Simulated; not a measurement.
# Debugging a many-body input for ZrO2 (P2_1/c)

A first try at the G0W0 gap of ZrO2 (P2_1/c), what the program said, and an input that works.

Main program and level: unnamed code; G0W0 on r2SCAN, plane waves, PAW.

### 1. The starting structure

The structure is monoclinic, space group P2_1/c (No. 14). Conventional cell: a = 5.149 Å, b = 5.202 Å, c = 5.323 Å, α = 90.00°, β = 99.16°, γ = 90.00°. Nearest to Zr lie 7 O at 2.05 to 2.27 Å. Nearest to O lie 4 Zr at 2.15 to 2.27 Å. O has 3 Zr at 2.05 to 2.16 Å nearest. Farther neighbours and most contacts between anions are not listed.

The cell and positions come from the Crystallography Open Database and are kept as given unless a step says otherwise. The default PAW set here is soft_2. Its files were made with PBE.

### 2. First try

The input, input.yaml:

```yaml
crystal:
  lattice:
    - [5.1487, 0.0, 0.0]
    - [0.0, 5.2023, 0.0]
    - [-0.8477618041, 0.0, 5.2551587544]
  atoms:
    - { symbol: Zr, position: [0.2762, 0.0397, 0.209] }
    - { symbol: Zr, position: [0.7238, 0.5397, 0.291] }
    - { symbol: Zr, position: [0.7238, 0.9603, 0.791] }
    - { symbol: Zr, position: [0.2762, 0.4603, 0.709] }
    - { symbol: O, position: [0.449, 0.7559, 0.4792] }
    - { symbol: O, position: [0.551, 0.2559, 0.0208] }
    - { symbol: O, position: [0.551, 0.2441, 0.5208] }
    - { symbol: O, position: [0.449, 0.7441, 0.9792] }
    - { symbol: O, position: [0.0694, 0.3315, 0.3463] }
    - { symbol: O, position: [0.9306, 0.8315, 0.1537] }
    - { symbol: O, position: [0.9306, 0.6685, 0.6537] }
    - { symbol: O, position: [0.0694, 0.1685, 0.8463] }
kpoints:
  mp_grid: { grid: [2, 2, 2] }
hamiltonian:
  xc: r2scan
scf:
  occupations: { method: fixed }
gw:
  n_empty_bands: 4
  ecut_chi: 40
  qp_bands: [v4, c4]
  qp_kpoints: band_edges
  screening: { model: contour_deformation }
```

Launch:

```
$ dft run input.yaml --threads 3 --pin off --max-ram 92160MiB --backend cuda --events-out ev --progress --plain --runs-dir out --devices 1 --max-vram 13GiB
```

Numbers of over 12 decimals in the logs are rounded to 6 here.

Log:

```text
GPUs: using 1 of 1 available (devices: 1).
Engine: dft, x86_64-unknown-linux-gnu
Pseudopotentials: kind: paw
Pseudopotential: Zr, paw, valence charge 12, recommended cutoff 500 eV (meta_gga), Zr.paw
Pseudopotential: O, paw, valence charge 6, recommended cutoff 500 eV (meta_gga), O.paw
Functional definition: r2SCAN
  parameter k0 = 0.174
  parameter k1 = 0.065
  parameter a1 = 4.9479
  exchange = r2scan_x(k0 = k0, k1 = k1, a1 = a1)
  correlation = r2scan_c
device memory: the entry about to start is reckoned to put 3.0 GiB on a device that reports 34.2 GiB free (of which the cap on the GPU budget leaves the run 13.0 GiB)
GPU FFT provider: cuFFT
GPU libraries: cuBLAS 13.8.2, cuFFT 12.4.0, cuSOLVER 12.3.4
Crystal: 12 atoms, lattice volume = 140.760 Å³
Basis set: ecut = 500 eV, 3617 PW (Γ), exchange–correlation on 160×160×160 points (64 copies of the dense FFT grid, shifted against one another)
Bands: 60, of which v1, the nominal top of the filled ones, is band 48 counted from 1 (47 counted from 0)
Symmetry: 4 space group operations
Space group: P21/c (ITA 14), of the structure as read, at distance tolerance 5.2e-5 Å
k-points: 8
Non-local potential: Zr, projectors of the file, l = 0: 3, l = 1: 2, l = 2: 2, l = 3: 2
Non-local potential: O, projectors of the file, l = 0: 2, l = 1: 2, l = 2: 1
PAW form: soft (Blöchl's): semilocal exchange-correlation on the pseudo side does not see the compensation charge
PAW frozen core: Zr, regenerated for the run's functional (the file was generated under x = pbe(κ = 0.804, μ = 0.219515), c = pbe(β = 0.066725))
PAW frozen core: O, regenerated for the run's functional (the file was generated under x = pbe(κ = 0.804, μ = 0.219515), c = pbe(β = 0.066725))
PAW one-centre angular grid: Zr, 590 points (default); XC on 160 Gauss nodes
PAW one-centre angular grid: O, 302 points (default); XC on 160 Gauss nodes
Initial density: superposition of atomic densities (neutral atoms: chi_scale 0, normalization atom), corrected by the library's trained network
Initial wavefunctions: pseudopotential atomic-orbital guess
GPU buffer pool allocated for 64000 grid points (all kernels)
GPU transforms: local potential and band sums: pruned to the plane-wave sphere, on 40×40×40
Functional: x = r2scan, c = r2scan; τ floored in thin density (d = 2e-4 eV/Å³)
SCF iter   1: F=—  HF=-21352.646000 eV  |F-HF|=—  |Δ(HF+E_count)|=         —  Δρ=1.43e-2  dr2=3.45e-1  dr2_τ=7.42e-1  ethr=1.77e-3  ⟨swp⟩=4.6  Hψ=1539  notcnv=0  defer=79
preconditioner: auto → Resta (q_TF=auto, 2.560 Å⁻¹)  ε∞=3.7  [insulator: Δε(μ)=4.483 eV  Ē_g=17.817 eV  n_scr=34 (ndim 8)  ℏωp=29.4 eV  f_vac=0.028  ε∞_Penn≈3.7]
SCF iter   2: F=—  HF=-21352.872348 eV  |F-HF|=—  |Δ(HF+E_count)|=   2.26e-1  Δρ=6.58e-3  dr2=2.60e-2  dr2_τ=1.33e-2  ethr=3.59e-4  ⟨swp⟩=2.0  Hψ=826  notcnv=0  defer=75
SCF iter   3: F=—  HF=-21352.871806 eV  |F-HF|=—  |Δ(HF+E_count)|=   5.42e-4  Δρ=2.77e-3  dr2=5.62e-3  dr2_τ=7.58e-4  ethr=2.71e-5  ⟨swp⟩=2.4  Hψ=827  notcnv=0  defer=80
SCF iter   4: F=—  HF=-21352.871947 eV  |F-HF|=—  |Δ(HF+E_count)|=   1.41e-4  Δρ=5.17e-4  dr2=2.27e-4  dr2_τ=4.87e-5  ethr=5.85e-6  ⟨swp⟩=2.0  Hψ=789  notcnv=0  defer=80
SCF iter   5: F=—  HF=-21352.871984 eV  |F-HF|=—  |Δ(HF+E_count)|=   3.73e-5  Δρ=2.14e-4  dr2=5.42e-5  dr2_τ=9.81e-6  ethr=2.36e-7  ⟨swp⟩=2.0  Hψ=740  notcnv=0  defer=76
SCF iter   6: F=—  HF=-21352.871985 eV  |F-HF|=—  |Δ(HF+E_count)|=   7.00e-7  Δρ=5.03e-5  dr2=3.32e-6  dr2_τ=2.84e-7  ethr=5.65e-8  ⟨swp⟩=2.0  Hψ=627  notcnv=0  defer=45
SCF iter   7: F=—  HF=-21352.871986 eV  |F-HF|=—  |Δ(HF+E_count)|=   6.93e-7  Δρ=2.50e-5  dr2=9.03e-7  dr2_τ=5.62e-8  ethr=3.46e-9  ⟨swp⟩=2.1  Hψ=757  notcnv=0  defer=45
SCF iter   8: F=-21352.871986 eV  HF=-21352.871986 eV  |F-HF|=3.03e-9  |Δ(HF+E_count)|=   1.38e-7  Δρ=3.05e-6  dr2=1.16e-8  dr2_τ=1.25e-9  ethr=1.04e-10  ⟨swp⟩=9.5  Hψ=1831  notcnv=0
SCF 1 converged in 8 iterations: F = -21352.871986 eV  dr2 = 1.16e-8
[...]
k-point 1: bands = [... 44 lower, 9.4184, 9.4184, 9.7335, 9.7335, 14.9371, 14.9371, 15.2588, 15.2588, ... 8 higher]
  k-point 2: bands = [... 44 lower, 9.3775, 9.3775, 9.7569, 9.7569, 15.2165, 15.2165, 15.6075, 15.6075, ... 8 higher]
  k-point 7: bands = [... 44 lower, 9.1816, 9.1816, 9.4967, 9.4967, 14.7831, 14.7831, 15.3301, 15.3301, ... 8 higher]
--- G₀W₀: contour deformation, 5 samples at zero and on the imaginary axis and 1 off it, 8 q-points, 4 empty bands' worth ---
  eigenvalues of the whole cell's RPA ε∞ on this k-mesh (on a slab, of 1 + 4πα/V) = 1.8705, 2.1927, 2.2036; static W/v taken at q = 0 is 0.478499
  gw.qp_kpoints: band_edges: 8 of 8 stored k-points solved, in 1 pass; an edge of the gap read off the rows below is read off those points alone
  `?` marks the rows in doubt; gw_qp.tsv's column doubts and the gw_qp event give each row's grounds
    ik  band        ε_KS         Σx   Σc(E_QP)       V_xc       Z   E_QP_lin       E_QP  E_QP is
     0    45      9.5878   -25.8179     2.9409   -21.1001  0.7980     7.7184     7.8109  root
     0    46      9.6843   -26.3879     2.9289   -21.6501  0.8035     7.7851     7.8754  root
     0    47      9.9743   -26.5417     2.9238   -21.7925  0.8047     8.0576     8.1489  root
     0    48     10.2006   -25.8680     2.9656   -21.0591  0.7965     8.2562     8.3573  root ?
     0    49     14.7244   -10.0707    -2.2623   -15.9695  0.8626    18.7157    18.3610  root ?
     0    50     15.0989   -10.8699    -2.6263   -17.2606  0.8503    19.3182    18.8633  root ?
     0    51     15.3461   -11.1697    -2.4216   -17.1954  0.8515    19.3470    18.9502  root ?
     0    52     15.6368   -11.1883    -2.7650   -17.6384  0.8413    19.8136    19.3219  root ?
     1    45      9.4184   -26.4845     2.9957   -21.6579  0.8010     7.4934     7.5875  root
     1    46      9.4184   -26.4845     2.9957   -21.6579  0.8010     7.4934     7.5875  root
     1    47      9.7335   -25.7729     3.0000   -20.9364  0.7953     7.7942     7.8971  root ?
     1    48      9.7335   -25.7729     3.0000   -20.9364  0.7953     7.7942     7.8971  root ?
     1    49     14.9371   -11.2843    -2.3983   -17.1577  0.8485    18.7553    18.4122  root ?
     1    50     14.9371   -11.2843    -2.3983   -17.1577  0.8485    18.7553    18.4122  root ?
     1    51     15.2588   -11.1078    -2.5623   -17.4747  0.8533    19.5322    19.0634  root ?
     1    52     15.2588   -11.1078    -2.5623   -17.4747  0.8533    19.5322    19.0634  root ?
     2    45      9.3775   -25.4036     3.0009   -20.6509  0.7904     7.5286     7.6257  root
     2    46      9.3775   -25.4036     3.0009   -20.6509  0.7904     7.5286     7.6257  root
     2    47      9.7569   -26.2588     2.9934   -21.4215  0.7983     7.8134     7.9130  root
     2    48      9.7569   -26.2588     2.9934   -21.4215  0.7983     7.8134     7.9130  root
     2    49     15.2165   -11.4909    -2.4019   -17.4143  0.8498    19.1011    18.7380  root ?
     2    50     15.2165   -11.4909    -2.4019   -17.4143  0.8498    19.1011    18.7380  root ?
     2    51     15.6075   -11.2762    -2.5909   -17.6400  0.8511    19.8598    19.3804  root ?
[...]
3    45      9.3014   -26.1062     2.9678   -21.3350  0.7978     7.4006     7.4979  root
     3    46      9.3014   -26.1062     2.9678   -21.3350  0.7978     7.4006     7.4979  root
     3    47      9.5386   -26.1707     2.9804   -21.3860  0.7981     7.6386     7.7344  root
     3    48      9.5386   -26.1707     2.9804   -21.3860  0.7981     7.6386     7.7344  root
[...]
4    45      9.4587   -26.2196     3.0045   -21.3773  0.7989     7.5235     7.6209  root
     4    46      9.6419   -25.8077     2.9587   -21.0442  0.7971     7.7403     7.8371  root
[...]
6    45      9.2414   -25.9990     3.0371   -21.1585  0.7948     7.3406     7.4380  root
     6    46      9.2414   -25.9990     3.0371   -21.1585  0.7948     7.3406     7.4380  root
[...]
7    45      9.1816   -25.7102     2.9850   -20.9419  0.7952     7.3019     7.3983  root
     7    46      9.1816   -25.7102     2.9850   -20.9419  0.7952     7.3019     7.3983  root
[...]
7    48      9.4967   -25.9609     2.9955   -21.1288  0.7964     7.5575     7.6600  root ?
     7    49     14.7831   -10.9159    -2.4036   -16.7136  0.8467    18.4975    18.1773  root ?
     7    50     14.7831   -10.9159    -2.4036   -16.7136  0.8467    18.4975    18.1773  root ?
     7    51     15.3301   -10.8722    -2.3656   -16.9858  0.8596    19.4983    19.0782  root ?
     7    52     15.3301   -10.8722    -2.3656   -16.9858  0.8596    19.4983    19.0782  root ?
[key lines of the parts left out:]
SCF converged after 8 iterations
Free energy (F): -21352.871986 eV
Fermi energy:    10.200577 eV
```

Run time: 7.3 s. Hardware: 1 × NVIDIA H100 80GB HBM3 (shared by 6 runs) with 3 threads of AMD EPYC 7R13 (Zen 3), shared host; peak memory 1.2 GiB; 9.3 s of CPU time.

Q: What is the fault?

The run ended normally, though the input holds a fault or crude settings.

The fault: four empty bands in G0W0. The sums over empty states are cut off almost at the gap, so screening and correlation are far from complete.

It printed a gap of 9.45 eV, which is an artefact of the settings.

### 3. A better input

Now the one-shot GW correction: screening in the RPA, then the self-energy of the levels asked for.

input.yaml, as its differences from that of step 2:

```diff
@@ -19,3 +19,3 @@
 kpoints:
-  mp_grid: { grid: [2, 2, 2] }
+  mp_grid: { grid: [4, 4, 4] }
 hamiltonian:
@@ -25,4 +25,4 @@
 gw:
-  n_empty_bands: 4
-  ecut_chi: 40
+  n_empty_bands: 358
+  ecut_chi: 108
   qp_bands: [v4, c4]
```

Log:

```text
GPUs: using 1 of 1 available (devices: 1).
[...]
GPU FFT provider: cuFFT
GPU libraries: cuBLAS 13.8.2, cuFFT 12.4.0, cuSOLVER 12.3.4
Crystal: 12 atoms, lattice volume = 140.760 Å³
Basis set: ecut = 500 eV, 3617 PW (Γ), exchange–correlation on 160×160×160 points (64 copies of the dense FFT grid, shifted against one another)
Bands: 60, of which v1, the nominal top of the filled ones, is band 48 counted from 1 (47 counted from 0)
[... 1 set-up line as in the run before ...]
[...]
k-points: 30 of 64
[...]
GPU buffer pool allocated for 64000 grid points (all kernels)
[...]
SCF iter   1: F=—  HF=-21352.672826 eV  |F-HF|=—  |Δ(HF+E_count)|=         —  Δρ=1.41e-2  dr2=3.38e-1  dr2_τ=7.39e-1  ethr=1.77e-3  ⟨swp⟩=4.8  Hψ=5856  notcnv=0  defer=295
[...]
0    45      9.5841   -25.7276     4.4398   -21.1010  0.7683     9.3969     9.3973  root
     0    46      9.6806   -26.2839     4.4531   -21.6517  0.7735     9.5013     9.5016  root
     0    47      9.9702   -26.4393     4.4916   -21.7924  0.7729     9.8146     9.8149  root
     0    48     10.1964   -25.7899     4.5641   -21.0587  0.7632    10.0290    10.0293  root
     0    49     14.7237   -10.1510    -4.9421   -15.9700  0.8161    15.6079    15.6006  root
     0    50     15.0982   -10.9634    -5.2913   -17.2618  0.8080    16.1162    16.1054  root
     0    51     15.3453   -11.2256    -4.9680   -17.1955  0.8054    16.3578    16.3472  root
     0    52     15.6362   -11.2288    -5.3620   -17.6393  0.7992    16.6977    16.6847  root
[...]
29    49     14.7822   -10.9676    -4.8009   -16.7138  0.8102    15.7361    15.7275  root
    29    50     14.7822   -10.9676    -4.8009   -16.7138  0.8102    15.7361    15.7275  root
    29    51     15.3296   -10.9300    -5.0761   -16.9872  0.8082    16.3207    16.3107  root
    29    52     15.3296   -10.9300    -5.0761   -16.9872  0.8082    16.3207    16.3107  root
[key lines of the parts left out:]
SCF converged after 8 iterations
Free energy (F): -21352.900710 eV
Fermi energy:    10.196350 eV
```

Run time: 63 s. Hardware: 1 × NVIDIA H100 80GB HBM3 (shared by 6 runs) with 3 threads; peak memory 2.6 GiB; 1.7 min of CPU time.

This step gave:

* bands summed: 406
* RPA ε∞ on this mesh (eigenvalues): 4.323, 4.685, 4.698
* plane waves in the screening matrix: 363
* q-points in the mesh: 64
* G0W0 gap on the mesh: 5.255 eV
* k of the valence top: 0, 0, 0
* k of the conduction bottom: -0.5, 0, 0
* starting gap on the mesh: 4.165 eV
* Z at the valence top: 0.7632
* Z at the conduction bottom: 0.8139
* least direct G0W0 gap on the computed points: 5.337 eV

The gap on the mesh goes from 4.17 eV to 5.26 eV, a correction of +1.09 eV. Between the two edge states, bare exchange in place of the xc potential would open the gap by 10.40 eV, and correlation takes back 9.31 eV.

### 4. What came out

| Property | Result |
| --- | --- |
| first try | converged after 7.3 s |
| better run | G0W0 gap on the mesh 5.26 eV (4×4×4 mesh, 358 empty bands, screening to 108 eV) |

**Reading.** The second run differs in: mesh, empty bands and screening cutoff (eV). Bands and cutoff are finite, so the gap is not at the basis limit. The miss can reach some tenths of an eV and take either sign; the mesh is an error of its own. The many-body steps are scalar-relativistic: spin-orbit coupling is not in them.

[Paths, hosts, dates, memory and timing lines, banners, echoed tables and standing remarks are left out of the program output.]

[Logs are printed without paths, hosts, clocks, repeated set-up lines and the standing remarks that a program may print on its own settings, such as how far it seeks lower states.]

[Runs of the session that timed out or met a known fault of the program may be left out.]

[Cells called generated may have been cut or substituted from an entry of the Crystallography Open Database or the Materials Project.]

[Hosts, paths, dates, database ids (printed as entryN), source tags and the programs' standing remarks are cut or masked in the printed files.]
